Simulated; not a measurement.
MoSe2 (model structure): electronic bands.

Computed with an electronic-structure code: DFT, PBE, plane-wave PAW, default files, scalar-relativistic, ground state. Settings: cutoff 420 eV, 8×8×1 k-mesh, Fermi-Dirac occupations, smearing width 0.05 eV, k spacing 0.3 Å⁻¹, paw, geometry relaxed. The program's warnings: structure snapped to symmetry and xc potential rough in thin density.

The electronic bands at the labelled points (eV, zero at the Fermi level; v1 is the highest filled band, c1 the lowest empty one):

```csv
point,v4,v3,v2,v1,c1,c2,c3,c4
Γ,-2.55,-1.89,-1.89,-0.99,2.09,2.09,2.33,2.33
halfway,-2.82,-2.14,-2.07,-1.51,1.09,1.49,1.78,2.88
M,-3.48,-2.61,-1.43,-1.41,1.13,1.55,2.78,3.26
halfway,-3.68,-3.00,-2.62,-0.98,1.07,1.82,2.32,3.21
K,-4.12,-3.64,-2.84,-0.73,0.71,1.85,2.31,3.59
halfway,-3.62,-2.45,-1.74,-1.45,0.89,1.44,1.55,3.09
Γ,-2.55,-1.89,-1.89,-0.99,2.09,2.09,2.33,2.33
```

**Question.** What are the main numbers here, and why do they look so?

The 46 valence electrons fill 23 bands exactly, which allows a gap. The path shows a direct gap of 1.45 eV (valence top at K, conduction bottom at K).

The run (SCF and bands, PBE, MoSe2, 3 atoms, k-mesh 8×8×1, cutoff 420 eV) took 2.4 s on 4 threads of Intel Xeon 6975P-C (Granite Rapids), shared host.

[Logs are printed without paths, hosts, clocks, repeated set-up lines and the standing remarks that a program may print on its own settings, such as how far it seeks lower states.]

[Hosts, paths, dates, database ids (printed as entryN), source tags and the programs' standing remarks are cut or masked in the printed files.]
